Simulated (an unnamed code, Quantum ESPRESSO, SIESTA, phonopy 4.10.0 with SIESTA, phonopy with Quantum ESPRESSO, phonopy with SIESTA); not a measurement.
# SiC (Moissanite): converging finite-displacement phonons, part 2 of 2

Aim: how the phonons of SiC (Moissanite) from displaced cells move with one setting.

Quantum ESPRESSO 7.5; DFT PBE, scalar-relativistic, plane waves, JTH PAW pseudopotentials (first level; the others are named where they enter).

So far, highest optical zone-centre mode (no LO-TO term) (cm⁻¹): step 5 (from forces to phonons, Quantum ESPRESSO PBE (own cell)) 816; step 7 (from forces to phonons, energy shift 0.001 Ry) 834; step 10 (from forces to phonons, energy shift 0.005 Ry) 838; step 13 (force constants by phonopy, energy shift 0.01 Ry) 834; step 16 (force constants by phonopy, energy shift 0.02 Ry) 826.

### 18. Displaced cells, energy shift 0.05 Ry

forces.py

```python
import os
import numpy as np
from ase.io import read, write
from ase.units import Rydberg
from ase.calculators.siesta import Siesta
from ase.calculators.siesta.parameters import Species
from glob import glob

def calculator(label):
    return Siesta(label='siesta', directory=label, command='mpirun -n 4 siesta < PREFIX.fdf > PREFIX.out', xc='PBE', basis_set='DZP',
                  energy_shift=0.05 * Rydberg, mesh_cutoff=800 * Rydberg, spin='non-polarized', pseudo_path=os.path.abspath('pseudo'), symlink_pseudos=True,
                  species=[Species(symbol=e, basis_set='DZP', pseudopotential=e + '.psml') for e in ['Si', 'C']],
                  fdf_arguments={'kgrid.MonkhorstPack': ['9 0 0 0.0', '0 9 0 0.0', '0 0 6 0.0'], 'SCF.DM.Tolerance': 1e-6, 'MaxSCFIterations': 200, 'SCF.MustConverge': True,
                                 'ElectronicTemperature': '0.01 eV', 'SCF.Mixer.Weight': 0.2, 'SCF.Mixer.History': 8, 'Diag.ParallelOverK': True,
                                 'Grid.CellSampling': ['0.5 0.5 0.0', '0.5 0.0 0.5', '0.0 0.5 0.5']})

forces = []
for name in sorted(glob('POSCAR-*')):
    atoms = read(name, format='vasp')
    atoms.calc = calculator(name.replace('POSCAR', 'disp'))
    forces.append(atoms.get_forces())
    print(name, 'energy', round(atoms.get_potential_energy(), 6), 'eV  largest force', round(float(abs(forces[-1]).max()), 5), 'eV/A', flush=True)
np.save('forces.npy', np.array(forces))
```

POSCAR

```
Si C 
 1.0000000000000000
     3.0899224033933286    0.0000000000000000    0.0000000000000000
    -1.5449612016966643    2.6759512970612906    0.0000000000000000
     0.0000000000000000    0.0000000000000000    5.0715796999999991
 Si  C  
   2   2
Direct
  0.3333333333333333  0.6666666666666666  0.0046175000000001
  0.6666666666666666  0.3333333333333333  0.5046175000000001
  0.3333333333333333  0.6666666666666666  0.3803825000000001
  0.6666666666666666  0.3333333333333333  0.8803825000000001
```

displace.py

```python
import phonopy
from phonopy.interface.calculator import read_crystal_structure, write_supercells_with_displacements

cell, info = read_crystal_structure('POSCAR', interface_mode='vasp')
ph = phonopy.Phonopy(cell, supercell_matrix=[1, 1, 1], primitive_matrix='P')
ph.generate_displacements(distance=0.02)
write_supercells_with_displacements('vasp', ph.supercell, ph.supercells_with_displacements)
ph.save('phonopy_disp.yaml')
print(len(ph.supercells_with_displacements), 'displaced supercells of', len(ph.supercell), 'atoms')
```

Run with:

```
python displace.py
python forces.py
```

The largest force components lie between 0.37 and 0.52 eV/Å.

### 19. From forces to phonons, energy shift 0.05 Ry

phonons.py

```python
import numpy as np
import phonopy

ph = phonopy.load('phonopy_disp.yaml', produce_fc=False, is_nac=False)
f = np.load('forces.npy')
ph.forces = f - f.mean(axis=1, keepdims=True)
ph.produce_force_constants()
ph.symmetrize_force_constants()
ph.run_qpoints([[0, 0, 0]])
print('THz', np.round(ph.qpoints.frequencies[0], 3))
ph.set_irreps([0, 0, 0], degeneracy_tolerance=0.05)
ph.show_irreps()
```

Run with:

```
python phonons.py
```

The highest optical mode goes from 816 cm⁻¹ in the first run to 822 cm⁻¹ in the same cell.

### 20. The two compared: Quantum ESPRESSO PBE JTH PAW 50 (own cell) and SIESTA PBE DZP, shift 0.05 Ry

Numbers from this step:

```
root-mean-square difference : 15.3 cm⁻¹
largest difference          : 19.41 cm⁻¹
```

Mode numbers are those of the first run; the acoustic modes at Γ are left out. Frequencies side by side, by row:

| q (reciprocal lattice) | mode | Quantum ESPRESSO PBE JTH PAW 50 (own cell) (cm⁻¹) | SIESTA PBE DZP, shift 0.05 Ry (cm⁻¹) |
| --- | --- | --- | --- |
| 0 0 0 | 4 | 254.4 | 260.9 |
| 0 0 0 | 5 | 254.4 | 260.9 |
| 0 0 0 | 6 | 585.1 | 603.2 |
| 0 0 0 | 7 | 739.4 | 758.8 |
| 0 0 0 | 8 | 739.4 | 758.8 |
| 0 0 0 | 9 | 751 | 765.4 |
| 0 0 0 | 10 | 776.8 | 795.5 |
| 0 0 0 | 11 | 776.8 | 795.5 |
| 0 0 0 | 12 | 816.4 | 822.3 |

The largest difference on the solved modes is 19.4 cm⁻¹, 2.4 % of the first level's highest frequency, between 739 and 759 cm⁻¹ as paired by rank.

### 21. The ladder

Results are set side by side.

Optical modes at the zone centre, no LO-TO term. Levels:

| level | volume (Å³/atom) | highest (cm⁻¹) | median (cm⁻¹) | lowest optical (cm⁻¹) | imaginary modes |
| --- | --- | --- | --- | --- | --- |
| Quantum ESPRESSO PBE JTH PAW 50 (own cell) | 10.48 | 816.4 | 739.4 | 254.4 | 0 |
| SIESTA PBE DZP, shift 0.001 Ry | 10.48 | 834.4 | 778 | 256.2 | 0 |
| SIESTA PBE DZP, shift 0.005 Ry | 10.48 | 838 | 774.2 | 260.2 | 0 |
| SIESTA PBE DZP, shift 0.01 Ry | 10.48 | 834.1 | 770.8 | 258.4 | 0 |
| SIESTA PBE DZP, shift 0.02 Ry | 10.48 | 826.4 | 763.3 | 253.1 | 0 |
| SIESTA PBE DZP, shift 0.05 Ry | 10.48 | 822.3 | 758.8 | 260.9 | 0 |

The highest mode spans 816.4 to 838.0 cm⁻¹ over the rows.

### 22. Outcome

```
space group after relaxation                                                : P6_3mc
highest and lowest optical mode, Quantum ESPRESSO PBE JTH PAW 50 (own cell) : 816 and 254 cm⁻¹
highest and lowest optical mode, SIESTA PBE DZP, shift 0.001 Ry             : 834 and 256 cm⁻¹
highest and lowest optical mode, SIESTA PBE DZP, shift 0.005 Ry             : 838 and 260 cm⁻¹
highest and lowest optical mode, SIESTA PBE DZP, shift 0.01 Ry              : 834 and 258 cm⁻¹
highest and lowest optical mode, SIESTA PBE DZP, shift 0.02 Ry              : 826 and 253 cm⁻¹
highest and lowest optical mode, SIESTA PBE DZP, shift 0.05 Ry              : 822 and 261 cm⁻¹
highest optical zone-centre mode (no LO-TO term) (first level)              : 816.4 cm⁻¹
```

**Reading.** Beside shift 0.001 Ry, shift 0.005 Ry and shift 0.01 Ry hold all modes within the tolerance of 8 cm⁻¹, while shift 0.05 Ry moves one by 20.6 cm⁻¹. Against the plane-wave reference shift 0.001 Ry misses by 3.5 % of its highest frequency (root mean square), an offset that the series doesn't resolve (program, basis, potentials); shift 0.05 Ry comes nearer, at 1.9 %. With Quantum ESPRESSO PBE the optical modes of SiC (Moissanite) at the zone centre run from 254 to 816 cm⁻¹, so it is stable at Γ. Without the LO-TO term the highest polar mode is the transverse one. No row of the table has an imaginary mode at the zone centre; other wavevectors were not solved. All members share one cell. These are harmonic frequencies at zero temperature: anharmonic shifts and linewidths and thermal expansion are left out.

[Host names and launcher messages were left out of these logs when they were recorded.]

[Logs are printed without paths, hosts, clocks, repeated set-up lines and the standing remarks that a program may print on its own settings, such as how far it seeks lower states.]

[Hosts, paths, dates, database ids (printed as entryN), source tags and the programs' standing remarks are cut or masked in the printed files.]
